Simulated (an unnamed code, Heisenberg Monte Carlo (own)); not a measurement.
# MnO in P6_3mc, not its usual structure: checking a spin model with pencil and paper

The couplings of MnO in P6_3mc, not its usual structure come from one DFT run. What ordering temperature do they give in mean field, and can the program's values be reproduced by hand?

Main program and level: unnamed code; PBEsol with U = 4 eV on Mn d; plane-wave spin-polarised DFT, collinear, PAW, exchange couplings from one run's states; PAW set soft_1.

In doubt: warnings of the run leave room for a lower electronic state (unnamed code), so energies may not be the lowest and differences between runs may mislead; couplings from runs with rigid moments are approximate, which bears on exchange couplings and what follows from them.

**1. Starting point**

Symmetry: P6_3mc, No. 186, hexagonal system. The conventional cell has a = 3.372 Å, b = 3.372 Å, c = 5.386 Å, α = 90.00°, β = 90.00°, γ = 120.00°. Nearest to Mn lie 4 O at 1.96 to 2.08 Å. O has 4 Mn at 1.96 to 2.08 Å nearest. Farther neighbours and most contacts between anions are not listed.

**2. What the run gave**

Contents of input.yaml:

```yaml
crystal:
  lattice:
    - [3.3717, 0.0, 0.0]
    - [-3.3717, 5.8399557078, 0.0]
    - [0.0, 0.0, 5.3855]
  atoms:
    - { symbol: Mn, position: [0.3333333333, 0.3333333334, 0.01096], spin: 3.9 }
    - { symbol: Mn, position: [0.3333333333, 0.8333333333, 0.01096], spin: -3.9 }
    - { symbol: Mn, position: [0.6666666667, 0.1666666666, 0.51096], spin: -3.9 }
    - { symbol: Mn, position: [0.6666666667, 0.6666666666, 0.51096], spin: 3.9 }
    - { symbol: O, position: [0.3333333333, 0.3333333334, 0.37547] }
    - { symbol: O, position: [0.3333333333, 0.8333333333, 0.37547] }
    - { symbol: O, position: [0.6666666667, 0.1666666666, 0.87547] }
    - { symbol: O, position: [0.6666666667, 0.6666666666, 0.87547] }
magnetization:
  spin_polarized: true
kpoints:
  mp_grid: { grid: [10, 5, 6] }
  band_path:
    path:
      - [0.0, 0.0, 0.0]
      - [-0.5, 0.5, 0.0]
      - [-0.5, 1.0, 0.0]
      - [0.0, 0.5, 0.0]
      - [0.0, 0.0, 0.0]
      - [0.0, 0.0, -0.5]
      - [-0.5, 0.5, -0.5]
    npoints: 11
hamiltonian:
  xc: pbesol
  hubbard:
    sites: [{ species: Mn, l: d, u_eff: 4.0, starting_ns: occupation_matrices }]
    projectors: ortho-atomic
  pseudopotentials: { kind: paw, paw: { folder: soft_1 }, xc_functional: pbe }
scf:
  occupations: { method: fermi_dirac, width: 0.05 }
  lower_state_search: "off"
output:
  write_bands: true
  eigenstates:
    nscf_kmesh: { grid: [10, 5, 6] }
    top_band: c84
    exchange_couplings: { magnetic: [{ species: Mn }] }
checkpoint:
  read: ground.run
```

Started as:

```bash
$ dft run input.yaml --threads 4 --pin off --max-ram 8192MiB --backend cpu --events-out ev --progress --plain --runs-dir out
```

Numbers of over 12 decimals in the logs are rounded to 6 here.

Output:

```text
[...]
k-point 1 ↑: bands = [... 38 lower, 8.1843, 8.3614, 8.4562, 8.5733, 10.0381, 12.8895, 13.4512, 13.6510, ... 14 higher]
  k-point 2 ↑: bands = [... 38 lower, 8.2071, 8.3903, 8.5047, 8.5694, 10.8936, 12.7052, 13.4177, 13.5494, ... 14 higher]
  k-point 71 ↓: bands = [... 38 lower, 7.4689, 7.4689, 8.1590, 8.1590, 13.1414, 13.1414, 13.3998, 13.3998, ... 14 higher]
Occupation matrices written to <dir>
[key lines of the parts left out:]
SCF converged after 12 iterations
Magnetization: 0.0000 μB (42.0000 up, 42.0000 down)
Free energy (F): -17714.629217 eV
Fermi energy:    9.212038 eV
```

It took 18 min on 4 threads of Arm Neoverse V2, shared host; peak memory 2.6 GiB.

This run about the antiferromagnetic state, at constrained moments, gave the couplings below. The convention is E = −Σ J_ij e_i·e_j over ordered pairs of unit vectors, so every pair counts twice and J > 0 favours parallel moments. The Mn atoms that carry the moments see the same couplings, so one of them stands for all; s is +1 for neighbours whose moment is parallel in this state and −1 for opposed ones.

| distance (Å) | neighbours z | s | J (meV) |
| --- | --- | --- | --- |
| 3.32 | 2 | +1 | -8.89 |
| 3.32 | 4 | -1 | -9.55 |
| 3.37 | 4 | -1 | -8.48 |
| 3.37 | 2 | +1 | -8.55 |

Shells beyond 3.37 Å are left out: from this cut on the running sum stays, over the next shells, within 2.5 % of the sum out to 8.3 Å, so closeness to the program's value is partly built in; the exercise shows the formula.

**3. Mean-field temperature**

Replace the neighbours of one spin by their thermal mean, ⟨e_j⟩ = s_j m ẑ. Since each pair enters the energy twice, the spin feels E = −h e_z with h = 2 J₀ m and J₀ = Σ z s J. A classical unit vector in this field has m = L(h/k_BT), and the Langevin function starts as L(x) ≈ x/3. A solution with m ≠ 0 first appears where 2 J₀/(3 k_BT) = 1.

| distance (Å) | z × s × J | term (meV) | running J₀ (meV) | 2 J₀/3k_B (K) |
| --- | --- | --- | --- | --- |
| 3.32 | 2 × (+1) × (-8.89) | -17.8 | -17.8 | -138 |
| 3.32 | 4 × (-1) × (-9.55) | 38.2 | 20.4 | 158 |
| 3.37 | 4 × (-1) × (-8.48) | 33.9 | 54.3 | 420 |
| 3.37 | 2 × (+1) × (-8.55) | -17.1 | 37.2 | 288 |

With k_B = 0.08617 meV/K: T = 2 × 37.24 / (3 × 0.08617) = 288 K. The program, summing all shells, gives 287 K.

**4. A check against total energies**

The energy of a collinear order is −Σ z s J a spin, with the signs s of that order. Summed by program over every pair out to 8.3 Å, against the free energies of self-consistent runs at a smearing of 0.05 eV (meV a magnetic atom, above «antiferro q=(0,1/2,0) +−−+»; q in fractions of the reciprocal vectors of the smallest cell):

| typed order | from the couplings | self-consistent | largest moment (μB) |
| --- | --- | --- | --- |
| antiferro +− | 30.9 | 32.7 | 3.90 |
| antiferro q=(0,1/2,0) +−+− | 40.4 | 38.7 | 3.90 |
| antiferro q=(0,0,1/2) +−+− | 88.0 | 89.7 | 3.92 |
| ferro ++ | 142 | 146 | 3.94 |

**5. Summary of results**

| Quantity | Value |
| --- | --- |
| J₀ from the table | 37.2 meV |
| mean-field temperature by hand | 288 K |
| mean-field temperature of the program | 287 K |

In words: The table gives J₀ = 37.2 meV and a mean-field temperature of 288 K, 0.52 % from the program's value. Summed by distance, the neighbours at 3.32 Å support the order most, with 20.4 meV. The negative terms, 2 of 4, work against the order and lower J₀ by 34.9 meV together. The couplings miss the energies of the other orders by up to 5 %; leaving out the last 1 Å of pairs moves the sums by up to 0.125 meV. Fluctuations lower the estimate: 112 K by Monte Carlo (own code), smoothed heat-capacity peak, against 287 K in mean field.

What this leaves open: In sibling runs with other settings (the kind of rotation, the Hubbard U and strain; 12 of 12 at rigid moments) the mean-field temperature, where this order stays the lowest by its couplings, runs from 188 to 596 K. This exercise is set only for crystals whose listed pairs give the program's mean-field value within 4 %, so that agreement is no test of the method. Temperatures are for classical spins of fixed length. The cell is a database entry; whether it is the phase that this substance takes at low temperature was not checked, so the results belong to this structure alone. The program's own search for lower states was off in the run that this rests on.

[Logs and program files are shortened in this print: banners, set-up blocks, solver, clock and traceback lines can be left out without a mark of their own.]

[Logs are printed without paths, hosts, clocks, repeated set-up lines and the standing remarks that a program may print on its own settings, such as how far it seeks lower states.]

[Hosts, paths, dates, database ids (printed as entryN), source tags and the programs' standing remarks are cut or masked in the printed files.]

[Where a cell is said to come from a database of computed structures, the database is the Materials Project.]
